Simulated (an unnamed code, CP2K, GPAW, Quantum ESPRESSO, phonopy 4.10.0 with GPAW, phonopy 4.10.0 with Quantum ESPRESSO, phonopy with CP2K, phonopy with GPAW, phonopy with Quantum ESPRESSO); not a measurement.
## ZrO2 (Cubic zirconia): phonons from several programs

How far do programs and bases agree on the phonons of ZrO2 (Cubic zirconia)?

Main program and level: Quantum ESPRESSO 7.5; DFT PBE, scalar-relativistic, plane waves, JTH PAW pseudopotentials (first level).

Most raw output is cut from this account.

The database entry behind the starting cell differs from later determinations by our own check (about 0.5 % short), so it need not match the best structure at ambient conditions.

## (1) The starting structure

It takes space group Fm-3m (No. 225, cubic). The conventional cell has a = 5.070 Å, b = 5.070 Å, c = 5.070 Å, α = 90.00°, β = 90.00°, γ = 90.00°. Zr has 8 O at 2.20 Å nearest. O has 4 Zr at 2.20 Å nearest. Farther neighbours and most contacts between anions are not listed.

## (2) A first look

A cheap run with smearing and empty bands tells whether the crystal has a gap, which sets the smearing width and the k meshes later on.

This step: DFT PBE, scalar-relativistic, plane waves, PAW; PAW set soft_1 (unnamed code).

File input.yaml:

```yaml
crystal:
  lattice:
    - [-2.535, 0.0, 2.535]
    - [0.0, 2.535, 2.535]
    - [-2.535, 2.535, 0.0]
  atoms:
    - { symbol: Zr, position: [0.0, 0.0, 0.0] }
    - { symbol: O, position: [0.75, 0.75, 0.75] }
    - { symbol: O, position: [0.25, 0.25, 0.25] }
kpoints:
  mp_grid: { grid: [6, 6, 6] }
hamiltonian:
  xc: pbe
  pseudopotentials: { kind: paw, paw: { folder: soft_1 } }
scf:
  occupations: { method: gaussian, width: 0.1 }
output:
  forces: true
  stress: true
  eigenvalues: true
```

Launch:

```
dft run input.yaml --threads 4 --pin off --max-ram 17408MiB --backend cpu --events-out ev --progress --plain --runs-dir out
```

Wall time 0.37 s (4 threads of Arm Neoverse V1, shared host); peak memory 0.27 GiB; 0.88 s of CPU time.

Numbers from this step:

| Item | Value |
| --- | --- |
| pressure | 6.754 GPa |
| gap on the k-mesh | 3.396 eV |
| volume per atom | 10.86 Å³ |

A gap of 3.4 eV opens on this mesh, so the crystal is taken as an insulator; the start stands at 6.8 GPa.

## (3) The level's own cell, Quantum ESPRESSO PBE

A level has its own equilibrium cell, which is sought here; levels that aren't relaxed below take the first one's cell. Plane waves with JTH PAW potentials: the basis doesn't move with the atoms and converges with the cutoff.

This step: DFT PBE, scalar-relativistic, plane waves, JTH PAW pseudopotentials (Quantum ESPRESSO 7.5).

File relax.py:

```python
import os
import numpy as np
from ase.io import read, write
from ase.calculators.espresso import Espresso, EspressoProfile
from ase.constraints import FixSymmetry
from ase.optimize import BFGS
from ase.filters import FrechetCellFilter

def calculator(label):
    return Espresso(profile=EspressoProfile(command='mpirun -n 4 pw.x -nk 4', pseudo_dir=os.path.abspath('pseudo')), directory=label,
                    pseudopotentials={'Zr': 'Zr.upf', 'O': 'O.upf'}, kpts=(6, 6, 6),
                    input_data=dict(ecutwfc=68.0, ecutrho=340.0, occupations='smearing', smearing='gaussian', degauss=0.002, conv_thr=1e-10,
                                    mixing_beta=0.7, electron_maxstep=200, tprnfor=True, tstress=True))

atoms = read('POSCAR')
atoms.set_constraint(FixSymmetry(atoms, symprec=1e-3))
atoms.calc = calculator('relax')
opt = BFGS(FrechetCellFilter(atoms), trajectory='relax.traj')
if not opt.run(fmax=0.002, steps=80):
    raise RuntimeError('relaxation not converged')
print('cell', atoms.cell.cellpar().round(4), 'volume per atom', round(atoms.get_volume() / len(atoms), 4))
```

File POSCAR:

```
Zr O 
 1.0000000000000000
    -2.5350000000000001    0.0000000000000000    2.5350000000000001
     0.0000000000000000    2.5350000000000001    2.5350000000000001
    -2.5350000000000001    2.5350000000000001    0.0000000000000000
 Zr  O  
   1   2
Direct
 -0.0000000000000000  0.0000000000000000 -0.0000000000000000
  0.7500000000000000  0.7500000000000000  0.7500000000000000
  0.2500000000000000  0.2500000000000000  0.2500000000000000
```

Launch:

```
python relax.py
```

Relaxation path:

| step | energy less that of the first step (eV) | volume (Å³) |
| --- | --- | --- |
| 1 | 0.0000 | 32.58 |
| 2 | -0.0067 | 32.78 |
| 3 | -0.0164 | 33.38 |
| 4 | -0.0165 | 33.39 |

| conventional cell, symmetrised | before | after | change |
| --- | --- | --- | --- |
| a (Å) | 5.070 | 5.112 | +0.8 % |
| b (Å) | 5.070 | 5.112 | +0.8 % |
| c (Å) | 5.070 | 5.112 | +0.8 % |
| volume (Å³/atom) | 10.86 | 11.13 | +2.5 % |

The relaxed structure:

```
CELL_PARAMETERS angstrom
-2.55592 0.00000 2.55592
0.00000 2.55592 2.55592
-2.55592 2.55592 0.00000
ATOMIC_POSITIONS crystal
Zr 0.00000 0.00000 0.00000
O 0.75000 0.75000 0.75000
O 0.25000 0.25000 0.25000
```

Worked out from the results:

```yaml
volume_per_atom: 11.13 Å³
```

The cutoff is raised for this step, since the stress converges more slowly than the forces and a low one would shrink the cell.

## (4) Forces on displaced supercells, Quantum ESPRESSO PBE (own cell)

Moving one atom of a 2×2×2 supercell by 0.02 Å and reading all forces gives a row of force constants; symmetry keeps the number of cells small.

File forces.py:

```python
import os
import numpy as np
from ase.io import read, write
from ase.calculators.espresso import Espresso, EspressoProfile
from glob import glob

def calculator(label):
    return Espresso(profile=EspressoProfile(command='mpirun -n 4 pw.x -nk 4', pseudo_dir=os.path.abspath('pseudo')), directory=label,
                    pseudopotentials={'Zr': 'Zr.upf', 'O': 'O.upf'}, kpts=(3, 3, 3),
                    input_data=dict(ecutwfc=50.0, ecutrho=250.0, occupations='smearing', smearing='gaussian', degauss=0.002, conv_thr=1e-10,
                                    mixing_beta=0.7, electron_maxstep=200, tprnfor=True, tstress=False))

forces = []
for name in sorted(glob('POSCAR-*')):
    atoms = read(name, format='vasp')
    atoms.calc = calculator(name.replace('POSCAR', 'disp'))
    forces.append(atoms.get_forces())
    print(name, 'energy', round(atoms.get_potential_energy(), 6), 'eV  largest force', round(float(abs(forces[-1]).max()), 5), 'eV/A', flush=True)
np.save('forces.npy', np.array(forces))
```

File POSCAR:

```
Zr O 
 1.0000000000000000
    -2.5559225000000017    0.0000000000000000    2.5559225000000021
     0.0000000000000000    2.5559225000000021    2.5559225000000017
    -2.5559225000000017    2.5559225000000021    0.0000000000000000
 Zr  O  
   1   2
Direct
  0.0000000000000000  0.0000000000000000 -0.0000000000000000
  0.7500000000000000  0.7499999999999999  0.7500000000000001
  0.2500000000000000  0.2500000000000000  0.2500000000000000
```

File displace.py:

```python
import phonopy
from phonopy.interface.calculator import read_crystal_structure, write_supercells_with_displacements

cell, info = read_crystal_structure('POSCAR', interface_mode='vasp')
ph = phonopy.Phonopy(cell, supercell_matrix=[2, 2, 2], primitive_matrix='P')
ph.generate_displacements(distance=0.02)
write_supercells_with_displacements('vasp', ph.supercell, ph.supercells_with_displacements)
ph.save('phonopy_disp.yaml')
print(len(ph.supercells_with_displacements), 'displaced supercells of', len(ph.supercell), 'atoms')
```

Launch:

```
python displace.py
python forces.py
```

The largest force components lie between 0.17 and 0.18 eV/Å. The forces are taken at 50 Ry, well under the cutoff of the relaxation, so they carry a larger basis error.

## (5) Force constants by phonopy, Quantum ESPRESSO PBE (own cell)

Forces over shifts give the constants, symmetry fills in the rest, and the drift of the forces is removed so that the acoustic modes vanish at Γ. Only wavevectors that fit the supercell are exact.

File phonons.py:

```python
import numpy as np
import phonopy

ph = phonopy.load('phonopy_disp.yaml', produce_fc=False, is_nac=False)
f = np.load('forces.npy')
ph.forces = f - f.mean(axis=1, keepdims=True)
ph.produce_force_constants()
ph.symmetrize_force_constants()
ph.run_mesh([2, 2, 2], is_gamma_center=True)
for q, w, x in zip(ph.mesh.qpoints, ph.mesh.weights, ph.mesh.frequencies):
    print('q', np.round(q, 4), 'weight', w, 'THz', np.round(x, 3))
ph.run_mesh([15, 15, 15], is_gamma_center=True)
ph.run_thermal_properties(temperatures=[100, 300], cutoff_frequency=0.05)
for t, F, S, C in zip(*ph.thermal_properties.thermal_properties):
    print(f'T {t:.0f} K  F {F:.3f} kJ/mol  S {S:.3f} J/K/mol  Cv {C:.3f} J/K/mol')
```

Launch:

```
python phonons.py
```

Worked out from the results:

* share of modes beyond 3i cm⁻¹ on the dense interpolated mesh: 0.0113
* lowest frequency on the path: -220.5 cm⁻¹
* highest optical zone-centre mode (no LO-TO term): 550.2 cm⁻¹
* lowest optical zone-centre mode: 219.7 cm⁻¹
* lowest mode on the q mesh (acoustic ones at the zone centre apart): -220.5 cm⁻¹

No LO-TO term; unit eigenvectors of the mass-weighted matrix. Modes at Γ, with each element's share of the kinetic energy:

| mode | frequency (cm⁻¹) | symmetry | Zr % | O % |
| --- | --- | --- | --- | --- |
| 1 | 0.0 | T1u | 74 | 26 |
| 2 | 0.0 | T1u | 74 | 26 |
| 3 | 0.0 | T1u | 74 | 26 |
| 4 | 219.7 | T1u | 26 | 74 |
| 5 | 219.7 | T1u | 26 | 74 |
| 6 | 219.7 | T1u | 26 | 74 |
| 7 | 550.2 | T2g | 0 | 100 |
| 8 | 550.2 | T2g | 0 | 100 |
| 9 | 550.2 | T2g | 0 | 100 |

Displacements in mode 6 (219.7 cm⁻¹), the largest set to 1:
```
Zr1 -0.35  0.30 -0.26
O2   1.00 -0.86  0.74
O3   1.00 -0.86  0.74
```

Displacements in mode 9 (550.2 cm⁻¹), the largest set to 1:
```
Zr1  0.00  0.00  0.00
O2   0.61  0.13 -1.00
O3  -0.61 -0.13  1.00
```

Frequencies (cm⁻¹) at each irreducible wavevector; negative means imaginary. Frequencies by wavevector:

| q (fractions) | star | mode 1 | mode 2 | mode 3 | mode 4 | mode 5 | mode 6 | mode 7 | mode 8 | mode 9 |
| --- | --- | --- | --- | --- | --- | --- | --- | --- | --- | --- |
| 0 0 0 | 1 | 0 | 0 | 0 | 219.7 | 219.7 | 219.7 | 550.2 | 550.2 | 550.2 |
| -0.5 0 0 | 4 | 107.7 | 107.7 | 240.1 | 378.8 | 378.8 | 484.7 | 484.7 | 494.4 | 565 |
| -0.5 -0.5 0 | 3 | -220.5 | 114.8 | 114.8 | 280.4 | 280.4 | 343.8 | 536.1 | 536.1 | 664.1 |

Phonopy, no LO-TO term. The phonon branches at the labelled points (cm⁻¹):

| point | branch 1 | branch 2 | branch 3 | branch 4 | branch 5 | branch 6 | branch 7 | branch 8 | branch 9 |
| --- | --- | --- | --- | --- | --- | --- | --- | --- | --- |
| Γ | 0 | 0 | 0 | 220 | 220 | 220 | 550 | 550 | 550 |
| halfway | 61 | 61 | 249 | 276 | 276 | 371 | 502 | 553 | 553 |
| X | -220 | 115 | 115 | 280 | 280 | 344 | 536 | 536 | 664 |
| halfway | -190 | 115 | 142 | 285 | 294 | 336 | 533 | 540 | 658 |
| U | -72 | 114 | 192 | 290 | 302 | 351 | 522 | 548 | 641 |
| jump to K | -72 | 114 | 192 | 290 | 302 | 351 | 522 | 548 | 641 |
| halfway | 97 | 107 | 214 | 274 | 391 | 446 | 452 | 495 | 573 |
| Γ | 0 | 0 | 0 | 220 | 220 | 220 | 550 | 550 | 550 |
| halfway | 94 | 94 | 180 | 318 | 318 | 390 | 510 | 510 | 549 |
| L | 108 | 108 | 240 | 379 | 379 | 485 | 485 | 494 | 565 |
| halfway | 108 | 194 | 223 | 282 | 308 | 434 | 475 | 579 | 586 |
| W | 109 | 153 | 167 | 253 | 253 | 441 | 441 | 611 | 614 |
| halfway | -157 | 112 | 168 | 256 | 312 | 346 | 512 | 562 | 651 |
| X | -220 | 115 | 115 | 280 | 280 | 344 | 536 | 536 | 664 |

The phonon density of states has structure finer than the step of the table below, so its rows give means over 25 cm⁻¹, whole bins alone (the curve runs from -225 to 693 cm⁻¹). Peaks (cm⁻¹: height): O 282.9: 0.0199, 433.1: 0.0120, 554.3: 0.0317; Zr 109.7: 0.0459, 231.0: 0.0149.

Phonopy on the run's constants, 19x19x19 mesh, Gaussian sigma 6.6 cm-1. Phonon density of states against wavenumber; means over each step; values in 1/cm⁻¹/cell:

| wavenumber (cm⁻¹) | O | Zr |
| --- | --- | --- |
| -200 | 4.6e-4 | 0 |
| -175 | 5.6e-4 | 0 |
| -150 | 7.1e-4 | 0 |
| -125 | 5.3e-4 | 0 |
| -100 | 5.9e-4 | 9.8e-7 |
| -75 | 8.5e-4 | 1.2e-5 |
| -50 | 1.2e-4 | 9.6e-7 |
| -25 | 1.4e-4 | 0 |
| 0 | 1.7e-5 | 3.9e-5 |
| 25 | 3.5e-4 | 5.6e-4 |
| 50 | 8.4e-4 | 0.00237 |
| 75 | 0.00126 | 0.00693 |
| 100 | 0.00189 | 0.0310 |
| 125 | 0.00194 | 0.0157 |
| 150 | 0.00241 | 0.00736 |
| 175 | 0.00352 | 0.00716 |
| 200 | 0.00262 | 0.00640 |
| 225 | 0.00498 | 0.0118 |
| 250 | 0.00773 | 0.00927 |
| 275 | 0.0164 | 0.00874 |
| 300 | 0.0152 | 0.00589 |
| 325 | 0.0111 | 0.00275 |
| 350 | 0.0113 | 0.00150 |
| 375 | 0.0110 | 4.9e-4 |
| 400 | 0.00832 | 3.9e-4 |
| 425 | 0.0102 | 4.9e-4 |
| 450 | 0.00884 | 3.4e-4 |
| 475 | 0.0127 | 1.7e-4 |
| 500 | 0.0156 | 1.3e-4 |
| 525 | 0.0181 | 1.5e-4 |
| 550 | 0.0273 | 1.9e-4 |
| 575 | 0.0205 | 1.1e-4 |
| 600 | 0.0112 | 4.5e-5 |
| 625 | 0.00692 | 1.7e-5 |
| 650 | 0.00339 | 2.5e-6 |
| 675 | 2.9e-4 | 0 |

The thermal lines of the log leave the imaginary modes out and are not taken as results.

The lowest mode on the 2×2×2 mesh, acoustic ones at Γ apart, is imaginary, 220i cm⁻¹.

## (6) Relaxing the cell, GPAW PBE

A level has its own equilibrium cell, which is sought here; levels that aren't relaxed below take the first one's cell. Plane waves don't move with the atoms and converge with the cutoff; the PAW setups add fixed atomic parts.

This step: DFT PBE, scalar-relativistic, plane waves, GPAW PAW setups (GPAW 26.7.0).

File relax.py:

```python
import os
import numpy as np
from ase.io import read, write
from gpaw import GPAW, PW, FermiDirac
from ase.constraints import FixSymmetry
from ase.optimize import BFGS
from ase.filters import FrechetCellFilter

def calculator(label):
    return GPAW(mode=PW(850), xc='PBE', kpts={'size': (6, 6, 6), 'gamma': True}, occupations=FermiDirac(0.01),
                convergence={'forces': 1e-4, 'density': 1e-7}, maxiter=200, txt=label + '.txt')

atoms = read('POSCAR')
atoms.set_constraint(FixSymmetry(atoms, symprec=1e-3))
atoms.calc = calculator('relax')
opt = BFGS(FrechetCellFilter(atoms), trajectory='relax.traj')
if not opt.run(fmax=0.002, steps=80):
    raise RuntimeError('relaxation not converged')
print('cell', atoms.cell.cellpar().round(4), 'volume per atom', round(atoms.get_volume() / len(atoms), 4))
```

POSCAR is that of step 4.

Launch:

```
mpirun -n 4 gpaw python relax.py
```

The steps of the relaxation:

| step | energy less that of the first step (eV) | volume (Å³) |
| --- | --- | --- |
| 1 | 0.0000 | 33.39 |
| 2 | -0.0003 | 33.35 |
| 3 | -0.0006 | 33.22 |

| conventional cell, symmetrised | before | after | change |
| --- | --- | --- | --- |
| a (Å) | 5.112 | 5.103 | -0.2 % |
| b (Å) | 5.112 | 5.103 | -0.2 % |
| c (Å) | 5.112 | 5.103 | -0.2 % |
| volume (Å³/atom) | 11.13 | 11.07 | -0.5 % |

The relaxed structure:

```
Zr O
1.0
    -2.55141    0.00000    2.55141
     0.00000    2.55141    2.55141
    -2.55141    2.55141    0.00000
Zr O
1 2
Direct
  0.00000 0.00000 0.00000
  0.75000 0.75000 0.75000
  0.25000 0.25000 0.25000
```

Numbers from this step:

```yaml
volume_per_atom: 11.07 Å³
```

Its volume is 0.5 % below that of the first level. The cutoff is raised for this step, since the stress converges more slowly than the forces and a low one would shrink the cell.

## (7) Displaced cells, GPAW PBE (own cell)

File forces.py:

```python
import os
import numpy as np
from ase.io import read, write
from gpaw import GPAW, PW, FermiDirac
from glob import glob
from ase.parallel import parprint, world

def calculator(label):
    return GPAW(mode=PW(650), xc='PBE', kpts={'size': (3, 3, 3), 'gamma': True}, occupations=FermiDirac(0.01),
                convergence={'forces': 1e-4, 'density': 1e-7}, maxiter=200, txt=label + '.txt')

forces = []
for name in sorted(glob('POSCAR-*')):
    atoms = read(name, format='vasp')
    atoms.calc = calculator(name.replace('POSCAR', 'disp'))
    forces.append(atoms.get_forces())
    parprint(name, 'energy', round(atoms.get_potential_energy(), 6), 'eV  largest force', round(float(abs(forces[-1]).max()), 5), 'eV/A', flush=True)
if world.rank == 0:
    np.save('forces.npy', np.array(forces))
```

File POSCAR:

```
Zr O 
 1.0000000000000000
    -2.5514104000000004    0.0000000000000000    2.5514104000000004
     0.0000000000000000    2.5514104000000040    2.5514104000000013
    -2.5514104000000004    2.5514104000000031    0.0000000000000000
 Zr  O  
   1   2
Direct
 -0.0000000000000000  0.0000000000000000 -0.0000000000000000
  0.7499999999999999  0.7499999999999998  0.7500000000000002
  0.2500000000000000  0.2500000000000000  0.2500000000000001
```

displace.py is that of step 4.

Launch:

```
python displace.py
mpirun -n 4 gpaw python forces.py
```

Numbers from this step:

```
net force left over, by displaced cell : 2.00e-5, 5.00e-5 eV/Å
```

The largest force components lie between 0.17 and 0.18 eV/Å. The forces are taken at 650 eV, well under the cutoff of the relaxation, so they carry a larger basis error.

## (8) From forces to phonons, GPAW PBE (own cell)

phonons.py is that of step 5.

Launch:

```
python phonons.py
```

Worked out from the results:

```
lowest frequency on the path                                       : -224.4 cm⁻¹
highest optical zone-centre mode (no LO-TO term)                   : 553.4 cm⁻¹
lowest optical zone-centre mode                                    : 221.1 cm⁻¹
lowest mode on the q mesh (acoustic ones at the zone centre apart) : -224.4 cm⁻¹
```

No LO-TO term; unit eigenvectors of the mass-weighted matrix. Modes at Γ, with each element's share of the kinetic energy:

| mode | frequency (cm⁻¹) | symmetry | Zr % | O % |
| --- | --- | --- | --- | --- |
| 1 | 0.0 | T1u | 74 | 26 |
| 2 | 0.0 | T1u | 74 | 26 |
| 3 | 0.0 | T1u | 74 | 26 |
| 4 | 221.1 | T1u | 26 | 74 |
| 5 | 221.1 | T1u | 26 | 74 |
| 6 | 221.1 | T1u | 26 | 74 |
| 7 | 553.4 | T2g | 0 | 100 |
| 8 | 553.4 | T2g | 0 | 100 |
| 9 | 553.4 | T2g | 0 | 100 |

Frequencies (cm⁻¹) at each irreducible wavevector; negative means imaginary. Frequencies by wavevector:

| q (fractions) | star | mode 1 | mode 2 | mode 3 | mode 4 | mode 5 | mode 6 | mode 7 | mode 8 | mode 9 |
| --- | --- | --- | --- | --- | --- | --- | --- | --- | --- | --- |
| 0 0 0 | 1 | 0 | 0 | 0 | 221.1 | 221.1 | 221.1 | 553.4 | 553.4 | 553.4 |
| -0.5 0 0 | 4 | 108.1 | 108.1 | 239.3 | 380 | 380 | 487.9 | 487.9 | 495.2 | 565.6 |
| -0.5 -0.5 0 | 3 | -224.4 | 114.7 | 114.7 | 282.8 | 282.8 | 344.5 | 536.5 | 536.5 | 665.5 |

Phonopy, no LO-TO term. Phonon branches along the path, in cm⁻¹:

| point | branch 1 | branch 2 | branch 3 | branch 4 | branch 5 | branch 6 | branch 7 | branch 8 | branch 9 |
| --- | --- | --- | --- | --- | --- | --- | --- | --- | --- |
| Γ | 0 | 0 | 0 | 221 | 221 | 221 | 553 | 553 | 553 |
| halfway | 61 | 61 | 250 | 278 | 278 | 373 | 503 | 555 | 555 |
| X | -224 | 115 | 115 | 283 | 283 | 344 | 537 | 537 | 666 |
| halfway | -194 | 114 | 142 | 287 | 296 | 337 | 534 | 541 | 659 |
| U | -77 | 114 | 192 | 290 | 304 | 352 | 524 | 548 | 642 |
| jump to K | -77 | 114 | 192 | 290 | 304 | 352 | 524 | 548 | 642 |
| halfway | 98 | 108 | 214 | 275 | 393 | 449 | 453 | 496 | 576 |
| Γ | 0 | 0 | 0 | 221 | 221 | 221 | 553 | 553 | 553 |
| halfway | 95 | 95 | 180 | 320 | 320 | 391 | 513 | 513 | 551 |
| L | 108 | 108 | 239 | 380 | 380 | 488 | 488 | 495 | 566 |
| halfway | 108 | 195 | 223 | 283 | 309 | 435 | 477 | 581 | 587 |
| W | 109 | 154 | 166 | 254 | 254 | 442 | 442 | 612 | 615 |
| halfway | -161 | 112 | 168 | 258 | 313 | 348 | 513 | 562 | 653 |
| X | -224 | 115 | 115 | 283 | 283 | 344 | 537 | 537 | 666 |

The phonon density of states has structure finer than the step of the table below, so its rows give means over 50 cm⁻¹, whole bins alone (the curve runs from -229 to 694 cm⁻¹). Peaks (cm⁻¹: height): O 282.0: 0.0198, 433.0: 0.0120, 555.0: 0.0315; Zr 107.8: 0.0477, 229.7: 0.0147.

Phonopy on the run's constants, 19x19x19 mesh, Gaussian sigma 6.6 cm-1. Table of phonon density of states by wavenumber; means over each step; values in 1/cm⁻¹/cell:

| wavenumber (cm⁻¹) | O | Zr |
| --- | --- | --- |
| -200 | 4.0e-4 | 0 |
| -150 | 6.5e-4 | 0 |
| -100 | 7.4e-4 | 5.6e-6 |
| -50 | 2.1e-4 | 1.4e-6 |
| 0 | 1.3e-4 | 9.0e-5 |
| 50 | 7.5e-4 | 0.00260 |
| 100 | 0.00182 | 0.0235 |
| 150 | 0.00252 | 0.00759 |
| 200 | 0.00321 | 0.00736 |
| 250 | 0.00829 | 0.0102 |
| 300 | 0.0153 | 0.00579 |
| 350 | 0.0113 | 0.00166 |
| 400 | 0.00922 | 4.4e-4 |
| 450 | 0.00983 | 3.7e-4 |
| 500 | 0.0157 | 1.4e-4 |
| 550 | 0.0243 | 1.7e-4 |
| 600 | 0.0120 | 5.5e-5 |
| 650 | 0.00353 | 4.6e-6 |

The thermal lines of the log leave the imaginary modes out and are not taken as results.

The highest mode goes from 664.1 cm⁻¹ in the first level to 665.5 cm⁻¹, in a cell 0.5 % smaller.

(Part 1 of 3 ends here.)

[Host names and launcher messages were left out of these logs when they were recorded.]

[Logs are printed without paths, hosts, clocks, repeated set-up lines and the standing remarks that a program may print on its own settings, such as how far it seeks lower states.]

[Hosts, paths, dates, database ids (printed as entryN), source tags and the programs' standing remarks are cut or masked in the printed files.]
